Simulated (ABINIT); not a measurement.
# RbCaH3 (Pm-3m): a self-consistent loop beyond G0W0, cycle by cycle, part 2 of 4

How far does self-consistency move the gap of RbCaH3 (Pm-3m)?

ABINIT 10.8.3; LDA and many-body steps on it, plane waves. Known limits of the many-body steps: not at the basis limit; no spin-orbit coupling; coarse k mesh.

So far. Step 4 (G0W0): The gap on the mesh goes from 2.93 eV to 5.35 eV, a correction of +2.42 eV. Step 5 (QSGW, cycle 1): Against G0W0 in ABINIT (2×2×2 mesh, 49 bands, screening to 87.1 eV, Godby-Needs plasmon pole), the gap moves by +0.286 eV.

## 6. Screening, 2×2×2 mesh, 49 bands, screening to 87.1 eV

This step: RPA screening on LDA, plane waves, norm-conserving pseudopotentials.

The input, run.abi:

```
acell 3*1.0 Angstrom
rprim 
  4.547000000000 0.000000000000 0.000000000000
  0.000000000000 4.547000000000 0.000000000000
  0.000000000000 0.000000000000 4.547000000000
ntypat 3
znucl 37 20 1
natom 5
typat 1 2 3 3 3
xred 
  0.000000000000 0.000000000000 0.000000000000
  0.500000000000 0.500000000000 0.500000000000
  0.000000000000 0.500000000000 0.500000000000
  0.500000000000 0.000000000000 0.500000000000
  0.500000000000 0.500000000000 0.000000000000
pp_dirpath "pseudos"
pseudos "Rb.upf, Ca.upf, H.upf"
ecut 31
ngkpt 2 2 2
nshiftk 1
shiftk 0 0 0
kptopt 1
chksymbreak 0
istwfk *1
occopt 1
irdwfk 1
optdriver 3
nband 49
ecuteps 3.2
inclvkb 2
awtr 1
symchi 1
gwcalctyp 28
mbpt_sciss 3.197 eV
nqptdm 1
qptdm 
  0 0 0
indata_prefix "in"
outdata_prefix "out"
tmpdata_prefix "tmp"
```

Launch:

```sh
$ OMP_NUM_THREADS=1 mpirun -n 4 abinit run.abi > log
```

The log of the run:

```text
.Version 10.8.3 of ABINIT. v10.8.2 released Aug 2026.

 Symmetries : space group Pm -3 m (#221); Bravais cP (primitive cubic)
[... echo of the input left out ...]
== DATASET  1 ==================================================================
-   mpi_nproc: 4, omp_nthreads: 1 (-1 if OMP is not activated)

--- !DatasetInfo
iteration_state: {dtset: 1, }
dimensions: {natom: 5, nkpt: 4, mband: 49, nsppol: 1, nspinor: 1, nspden: 1, mpw: 5248, }
cutoff_energies: {ecut:  31.0, pawecutdg:  -1.0, }
electrons: {nelect:   2.20000000E+01, charge:   0.00000000E+00, occopt:   1.00000000E+00, tsmear:   1.00000000E-02, }

 SCREENING: Calculation of the susceptibility and dielectric matrices

 Based on a program developped by R.W. Godby, V. Olevano, G. Onida, and L. Reining.
 Incorporated in ABINIT by V. Olevano, G.-M. Rignanese, and M. Torrent.
.Using double precision arithmetic ; gwpc =  8

[... cell and pseudopotentials left out ...]
--------------------------------------------------------------------------------

 ==== K-mesh for the wavefunctions ====
 Number of points in the irreducible wedge :     4
[... list of points left out ...]
 Together with 48 symmetry operations and time-reversal symmetry
 yields     8 points in the full Brillouin Zone.

 ==== Q-mesh for the screening function ====
 Number of points in the irreducible wedge :     4
[... list of points left out ...]
 Together with 48 symmetry operations and time-reversal symmetry
 yields     8 points in the full Brillouin Zone.

 setmesh: FFT mesh size selected  =    30x   30x   30
          total number of points  =        27000

 vcoul_init : cutoff-mode = AUXILIARY_FUNCTION
 q-points for optical limit:   1
     1)      0.000010    0.000020    0.000030

 Dielectric matrix will be calculated only for some
 selected q points provided by the user through the input variables
 nqptdm and qptdm

- screening: taking advantage of time-reversal symmetry
- Maximum band index for partially occupied states nbvw = 11
- Remaining bands to be divided among processors   nbcw = 38
- Number of bands treated by each node ~9

 rdqps: reading QP wavefunctions of the previous step
        looking for file in_QPS
 file not found, 1st iteration initialized with KS eigenelements

 screening : performing a first self-consistency
 update of the energies in W by a scissor operator
 applying a scissor operator of [eV] :   3.197

 Number of electrons calculated from density =   22.0000; Expected =   22.0000
 average of density, n =  0.034678
 r_s =    1.9023
 omega_plasma =   17.9631 [eV]

 calculating chi0 at frequencies [eV] :
  1    0.000000E+00    0.000000E+00
  2    0.000000E+00    1.796310E+01

--------------------------------------------------------------------------------
  q-point number  1        q = ( 0.000000, 0.000000, 0.000000) [r.l.u.]
--------------------------------------------------------------------------------
[... chi0 elements left out ...]
 For q-point:  0.000010 0.000020 0.000030
  dielectric constant =   2.8049
  dielectric constant without local fields =   3.0596

  Average fulfillment of the sum rule on Im[epsilon] for q-point    1 :     62.63  [%]
[... wings left out ...]
== END DATASET(S) ==============================================================
================================================================================

 -outvars: echo values of variables after computation  --------
           etotal      0.0000000000E+00
            nband          49
             nkpt           4
          spgroup         221
 [... the other variables as echoed above ...]

 Calculation completed.
```

Run time: 5.1 s. Hardware: 4 MPI ranks of Arm Neoverse V1, shared host; peak memory 0.48 GiB; 20 s of CPU time.

Numbers from this step:

* ε∞ with local fields, on this mesh, along the program's q direction: 2.805
* the same without local fields: 3.060
* plasma frequency: 17.96 eV
* plane waves in the screening matrix: 171

This screening uses the functional's bands under a rigid shift, the mean opening of the cycle before.

## 7. Screening, 2×2×2 mesh, 49 bands, screening to 87.1 eV

This step: RPA screening on LDA from quasiparticle energies and orbitals, plane waves, norm-conserving pseudopotentials.

Edit run.abi of step 6 so:

```diff
@@ -32,7 +32,9 @@
 symchi 1
+irdqps 1
 gwcalctyp 28
-mbpt_sciss 3.197 eV
-nqptdm 1
+nqptdm 3
 qptdm 
-  0 0 0
+  0.5000000000 0.0000000000 0.0000000000
+  0.5000000000 0.5000000000 0.0000000000
+  0.5000000000 0.5000000000 0.5000000000
 indata_prefix "in"
```

The input, mrgscr.stdin:

```
2
merged
q0_SCR
out_SCR
1
```

Launch:

```sh
$ OMP_NUM_THREADS=1 mpirun -n 4 abinit run.abi > log; mrgscr < mrgscr.stdin
```

The log of the run:

```text
.Version 10.8.3 of ABINIT. v10.8.2 released Aug 2026.

 Symmetries : space group Pm -3 m (#221); Bravais cP (primitive cubic)
[... echo of the input left out ...]
== DATASET  1 ==================================================================
-   mpi_nproc: 4, omp_nthreads: 1 (-1 if OMP is not activated)

--- !DatasetInfo
iteration_state: {dtset: 1, }
dimensions: {natom: 5, nkpt: 4, mband: 49, nsppol: 1, nspinor: 1, nspden: 1, mpw: 5248, }
cutoff_energies: {ecut:  31.0, pawecutdg:  -1.0, }
[...]
q-point number  1        q = ( 0.500000, 0.000000, 0.000000) [r.l.u.]
--------------------------------------------------------------------------------
[... chi0 elements left out ...]
  Average fulfillment of the sum rule on Im[epsilon] for q-point    2 :     76.37  [%]

--------------------------------------------------------------------------------
  q-point number  2        q = ( 0.500000, 0.500000, 0.000000) [r.l.u.]
--------------------------------------------------------------------------------
[... chi0 elements left out ...]
  Average fulfillment of the sum rule on Im[epsilon] for q-point    3 :     72.19  [%]

 [... 1 further q-points ...]
```

Run time: 4.6 s. Hardware: 4 MPI ranks; peak memory 0.31 GiB; 18 s of CPU time.

This step gave:

```
plasma frequency                    : 17.96 eV
plane waves in the screening matrix : 171
```

This screening reads the quasiparticle levels of the cycle before.

## 8. QSGW, cycle 2

The corrected levels of the last cycle go back in.

This step: QSGW on LDA, plane waves, norm-conserving pseudopotentials.

Edit run.abi of step 7 so:

```diff
@@ -26,12 +26,10 @@
 irdwfk 1
-optdriver 3
+optdriver 4
 nband 49
-ecuteps 3.2
-inclvkb 2
-awtr 1
-symchi 1
-irdqps 1
 gwcalctyp 28
-nqptdm 3
-qptdm 
+ecutsigx 31
+symsigma 0
+nkptgw 4
+kptgw 
+  0.0000000000 0.0000000000 0.0000000000
   0.5000000000 0.0000000000 0.0000000000
@@ -39,2 +37,12 @@
   0.5000000000 0.5000000000 0.5000000000
+bdgw 
+  9 35
+  9 35
+  9 35
+  9 35
+ecuteps 3.2
+irdscr 1
+ppmodel 1
+irdqps 1
+rhoqpmix 0.3
 indata_prefix "in"
```

Launch:

```sh
$ OMP_NUM_THREADS=1 mpirun -n 4 abinit run.abi > log
```

The log of the run:

```text
.Version 10.8.3 of ABINIT. v10.8.2 released Aug 2026.

 Symmetries : space group Pm -3 m (#221); Bravais cP (primitive cubic)
[... echo of the input left out ...]
== DATASET  1 ==================================================================
-   mpi_nproc: 4, omp_nthreads: 1 (-1 if OMP is not activated)

--- !DatasetInfo
iteration_state: {dtset: 1, }
dimensions: {natom: 5, nkpt: 4, mband: 49, nsppol: 1, nspinor: 1, nspden: 1, mpw: 5248, }
cutoff_energies: {ecut:  31.0, pawecutdg:  -1.0, }
[...]
.  kptgw no:  2; Maximum DeltaE = (   0.554   0.006) for band index: 21
.  kptgw no:  3; Maximum DeltaE = (   0.311  -0.007) for band index: 23
.  kptgw no:  4; Maximum DeltaE = (   0.928  -0.001) for band index: 22

== END DATASET(S) ==============================================================
================================================================================

 -outvars: echo values of variables after computation  --------
           etotal      0.0000000000E+00
            nband          49
             nkpt           4
          spgroup         221
 [... the other variables as echoed above ...]

 Calculation completed.
```

Elapsed: 19 s, on 4 MPI ranks; peak memory 1.3 GiB.

Numbers from this step:

- quasiparticle gap on the mesh: 6.310 eV
- gap of the density functional on the mesh: 2.932 eV
- k of the valence top: 0.5, 0, 0
- k of the conduction bottom: 0.5, 0.5, 0
- least direct quasiparticle gap on the computed points: 6.475 eV

Against the cycle before, the gap moves by +0.669 eV.

## 9. Screening, 2×2×2 mesh, 49 bands, screening to 87.1 eV

This step: RPA screening on LDA, plane waves, norm-conserving pseudopotentials.

Edit run.abi of step 8 so:

```diff
@@ -26,23 +26,13 @@
 irdwfk 1
-optdriver 4
+optdriver 3
 nband 49
+ecuteps 3.2
+inclvkb 2
+awtr 1
+symchi 1
 gwcalctyp 28
-ecutsigx 31
-symsigma 0
-nkptgw 4
-kptgw 
-  0.0000000000 0.0000000000 0.0000000000
-  0.5000000000 0.0000000000 0.0000000000
-  0.5000000000 0.5000000000 0.0000000000
-  0.5000000000 0.5000000000 0.5000000000
-bdgw 
-  9 35
-  9 35
-  9 35
-  9 35
-ecuteps 3.2
-irdscr 1
-ppmodel 1
-irdqps 1
-rhoqpmix 0.3
+mbpt_sciss 3.890 eV
+nqptdm 1
+qptdm 
+  0 0 0
 indata_prefix "in"
```

The log of the run:

```text
.Version 10.8.3 of ABINIT. v10.8.2 released Aug 2026.

 Symmetries : space group Pm -3 m (#221); Bravais cP (primitive cubic)
[... echo of the input left out ...]
== DATASET  1 ==================================================================
-   mpi_nproc: 4, omp_nthreads: 1 (-1 if OMP is not activated)

--- !DatasetInfo
iteration_state: {dtset: 1, }
dimensions: {natom: 5, nkpt: 4, mband: 49, nsppol: 1, nspinor: 1, nspden: 1, mpw: 5248, }
cutoff_energies: {ecut:  31.0, pawecutdg:  -1.0, }
[...]
[... chi0 elements left out ...]
 For q-point:  0.000010 0.000020 0.000030
  dielectric constant =   2.6863
  dielectric constant without local fields =   2.9172

  Average fulfillment of the sum rule on Im[epsilon] for q-point    1 :     64.43  [%]
[... wings left out ...]
== END DATASET(S) ==============================================================
================================================================================

 -outvars: echo values of variables after computation  --------
           etotal      0.0000000000E+00
            nband          49
             nkpt           4
          spgroup         221
 [... the other variables as echoed above ...]

 Calculation completed.
```

Run time: 5.1 s. Hardware: 4 MPI ranks; peak memory 0.48 GiB.

Numbers from this step:

* ε∞ with local fields, on this mesh, along the program's q direction: 2.686
* the same without local fields: 2.917
* plasma frequency: 17.96 eV
* plane waves in the screening matrix: 171

This screening uses the functional's bands under a rigid shift, the mean opening of the cycle before.

## 10. Screening, 2×2×2 mesh, 49 bands, screening to 87.1 eV

This step: RPA screening on LDA from quasiparticle energies and orbitals, plane waves, norm-conserving pseudopotentials.

Edit run.abi of step 9 so:

```diff
@@ -32,7 +32,9 @@
 symchi 1
+irdqps 1
 gwcalctyp 28
-mbpt_sciss 3.890 eV
-nqptdm 1
+nqptdm 3
 qptdm 
-  0 0 0
+  0.5000000000 0.0000000000 0.0000000000
+  0.5000000000 0.5000000000 0.0000000000
+  0.5000000000 0.5000000000 0.5000000000
 indata_prefix "in"
```

mrgscr.stdin is that of step 7.

Launch:

```sh
$ OMP_NUM_THREADS=1 mpirun -n 4 abinit run.abi > log; mrgscr < mrgscr.stdin
```

The log of the run:

```text
.Version 10.8.3 of ABINIT. v10.8.2 released Aug 2026.

 Symmetries : space group Pm -3 m (#221); Bravais cP (primitive cubic)
[... echo of the input left out ...]
== DATASET  1 ==================================================================
-   mpi_nproc: 4, omp_nthreads: 1 (-1 if OMP is not activated)

--- !DatasetInfo
iteration_state: {dtset: 1, }
dimensions: {natom: 5, nkpt: 4, mband: 49, nsppol: 1, nspinor: 1, nspden: 1, mpw: 5248, }
cutoff_energies: {ecut:  31.0, pawecutdg:  -1.0, }
[...]
q-point number  1        q = ( 0.500000, 0.000000, 0.000000) [r.l.u.]
--------------------------------------------------------------------------------
[... chi0 elements left out ...]
  Average fulfillment of the sum rule on Im[epsilon] for q-point    2 :     78.06  [%]

--------------------------------------------------------------------------------
  q-point number  2        q = ( 0.500000, 0.500000, 0.000000) [r.l.u.]
--------------------------------------------------------------------------------
[... chi0 elements left out ...]
  Average fulfillment of the sum rule on Im[epsilon] for q-point    3 :     73.73  [%]

 [... 1 further q-points ...]
```

Elapsed: 4.6 s, on 4 MPI ranks; peak memory 0.31 GiB.

This step gave:

- plasma frequency: 17.96 eV
- plane waves in the screening matrix: 171

This screening reads the quasiparticle levels of the cycle before.

## 11. QSGW, cycle 3

This step: QSGW on LDA, plane waves, norm-conserving pseudopotentials.

Edit run.abi of step 10 so:

```diff
@@ -26,12 +26,10 @@
 irdwfk 1
-optdriver 3
+optdriver 4
 nband 49
-ecuteps 3.2
-inclvkb 2
-awtr 1
-symchi 1
-irdqps 1
 gwcalctyp 28
-nqptdm 3
-qptdm 
+ecutsigx 31
+symsigma 0
+nkptgw 4
+kptgw 
+  0.0000000000 0.0000000000 0.0000000000
   0.5000000000 0.0000000000 0.0000000000
@@ -39,2 +37,12 @@
   0.5000000000 0.5000000000 0.5000000000
+bdgw 
+  9 35
+  9 35
+  9 35
+  9 35
+ecuteps 3.2
+irdscr 1
+ppmodel 1
+irdqps 1
+rhoqpmix 0.3
 indata_prefix "in"
```

Launch:

```sh
$ OMP_NUM_THREADS=1 mpirun -n 4 abinit run.abi > log
```

The log of the run:

```text
.Version 10.8.3 of ABINIT. v10.8.2 released Aug 2026.

 Symmetries : space group Pm -3 m (#221); Bravais cP (primitive cubic)
[... echo of the input left out ...]
== DATASET  1 ==================================================================
-   mpi_nproc: 4, omp_nthreads: 1 (-1 if OMP is not activated)

--- !DatasetInfo
iteration_state: {dtset: 1, }
dimensions: {natom: 5, nkpt: 4, mband: 49, nsppol: 1, nspinor: 1, nspden: 1, mpw: 5248, }
cutoff_energies: {ecut:  31.0, pawecutdg:  -1.0, }
[...]
.  kptgw no:  2; Maximum DeltaE = (   0.085  -0.020) for band index: 26
.  kptgw no:  3; Maximum DeltaE = (   0.101   0.000) for band index: 26
.  kptgw no:  4; Maximum DeltaE = (   0.086  -0.006) for band index: 19

== END DATASET(S) ==============================================================
================================================================================

 -outvars: echo values of variables after computation  --------
           etotal      0.0000000000E+00
            nband          49
             nkpt           4
          spgroup         221
 [... the other variables as echoed above ...]

 Calculation completed.
```

The job ended after 20 s (4 MPI ranks; peak memory 1.3 GiB; 79 s of CPU time).

This step gave:

| Item | Value |
| --- | --- |
| quasiparticle gap on the mesh | 6.468 eV |
| gap of the density functional on the mesh | 2.932 eV |
| k of the valence top | 0.5, 0, 0 |
| k of the conduction bottom | 0.5, 0.5, 0 |
| least direct quasiparticle gap on the computed points | 6.632 eV |

Against the cycle before, the gap moves by +0.158 eV.

## 12. Screening, 2×2×2 mesh, 49 bands, screening to 87.1 eV

This step: RPA screening on LDA, plane waves, norm-conserving pseudopotentials.

Edit run.abi of step 11 so:

```diff
@@ -26,23 +26,13 @@
 irdwfk 1
-optdriver 4
+optdriver 3
 nband 49
+ecuteps 3.2
+inclvkb 2
+awtr 1
+symchi 1
 gwcalctyp 28
-ecutsigx 31
-symsigma 0
-nkptgw 4
-kptgw 
-  0.0000000000 0.0000000000 0.0000000000
-  0.5000000000 0.0000000000 0.0000000000
-  0.5000000000 0.5000000000 0.0000000000
-  0.5000000000 0.5000000000 0.5000000000
-bdgw 
-  9 35
-  9 35
-  9 35
-  9 35
-ecuteps 3.2
-irdscr 1
-ppmodel 1
-irdqps 1
-rhoqpmix 0.3
+mbpt_sciss 4.049 eV
+nqptdm 1
+qptdm 
+  0 0 0
 indata_prefix "in"
```

The log of the run:

```text
.Version 10.8.3 of ABINIT. v10.8.2 released Aug 2026.

 Symmetries : space group Pm -3 m (#221); Bravais cP (primitive cubic)
[... echo of the input left out ...]
== DATASET  1 ==================================================================
-   mpi_nproc: 4, omp_nthreads: 1 (-1 if OMP is not activated)

--- !DatasetInfo
iteration_state: {dtset: 1, }
dimensions: {natom: 5, nkpt: 4, mband: 49, nsppol: 1, nspinor: 1, nspden: 1, mpw: 5248, }
cutoff_energies: {ecut:  31.0, pawecutdg:  -1.0, }
[...]
[... chi0 elements left out ...]
 For q-point:  0.000010 0.000020 0.000030
  dielectric constant =   2.6616
  dielectric constant without local fields =   2.8876

  Average fulfillment of the sum rule on Im[epsilon] for q-point    1 :     64.84  [%]
[... wings left out ...]
== END DATASET(S) ==============================================================
================================================================================

 -outvars: echo values of variables after computation  --------
           etotal      0.0000000000E+00
            nband          49
             nkpt           4
          spgroup         221
 [... the other variables as echoed above ...]

 Calculation completed.
```

The job ended after 4.4 s (4 MPI ranks; peak memory 0.48 GiB; 17 s of CPU time).

This step gave:

- ε∞ with local fields, on this mesh, along the program's q direction: 2.662
- the same without local fields: 2.888
- plasma frequency: 17.96 eV
- plane waves in the screening matrix: 171

This screening uses the functional's bands under a rigid shift, the mean opening of the cycle before.

## 13. Screening, 2×2×2 mesh, 49 bands, screening to 87.1 eV

This step: RPA screening on LDA from quasiparticle energies and orbitals, plane waves, norm-conserving pseudopotentials.

Edit run.abi of step 12 so:

```diff
@@ -32,7 +32,9 @@
 symchi 1
+irdqps 1
 gwcalctyp 28
-mbpt_sciss 4.049 eV
-nqptdm 1
+nqptdm 3
 qptdm 
-  0 0 0
+  0.5000000000 0.0000000000 0.0000000000
+  0.5000000000 0.5000000000 0.0000000000
+  0.5000000000 0.5000000000 0.5000000000
 indata_prefix "in"
```

mrgscr.stdin is that of step 10.

Launch:

```sh
$ OMP_NUM_THREADS=1 mpirun -n 4 abinit run.abi > log; mrgscr < mrgscr.stdin
```

The log of the run:

```text
.Version 10.8.3 of ABINIT. v10.8.2 released Aug 2026.

 Symmetries : space group Pm -3 m (#221); Bravais cP (primitive cubic)
[... echo of the input left out ...]
== DATASET  1 ==================================================================
-   mpi_nproc: 4, omp_nthreads: 1 (-1 if OMP is not activated)

--- !DatasetInfo
iteration_state: {dtset: 1, }
dimensions: {natom: 5, nkpt: 4, mband: 49, nsppol: 1, nspinor: 1, nspden: 1, mpw: 5248, }
cutoff_energies: {ecut:  31.0, pawecutdg:  -1.0, }
[...]
q-point number  1        q = ( 0.500000, 0.000000, 0.000000) [r.l.u.]
--------------------------------------------------------------------------------
[... chi0 elements left out ...]
  Average fulfillment of the sum rule on Im[epsilon] for q-point    2 :     78.32  [%]

--------------------------------------------------------------------------------
  q-point number  2        q = ( 0.500000, 0.500000, 0.000000) [r.l.u.]
--------------------------------------------------------------------------------
[... chi0 elements left out ...]
  Average fulfillment of the sum rule on Im[epsilon] for q-point    3 :     73.96  [%]

 [... 1 further q-points ...]
```

Run time: 3.8 s. Hardware: 4 MPI ranks; peak memory 0.4 GiB.

Numbers from this step:

```yaml
plasma_frequency: 17.96 eV
plane_waves_in_the_screening_matrix: 171
```

This screening reads the quasiparticle levels of the cycle before.

(Continued in part 3 of 4.)

[Paths, hosts, dates, memory and timing lines, banners, echoed tables and standing remarks are left out of the program output.]

[Logs are printed without paths, hosts, clocks, repeated set-up lines and the standing remarks that a program may print on its own settings, such as how far it seeks lower states.]

[Runs of the session that timed out or met a known fault of the program may be left out.]

[Hosts, paths, dates, database ids (printed as entryN), source tags and the programs' standing remarks are cut or masked in the printed files.]

[G0W0 gaps are taken among the corrected bands and points alone; a level outside them can change the order at an edge.]

[Where the unnamed code stands beside ABINIT at settings called matched, ABINIT's density can come from a denser mesh and the files from another edition; pairs whose starting gaps differed by over 0.03 eV were left out, so agreement reads better than it is.]
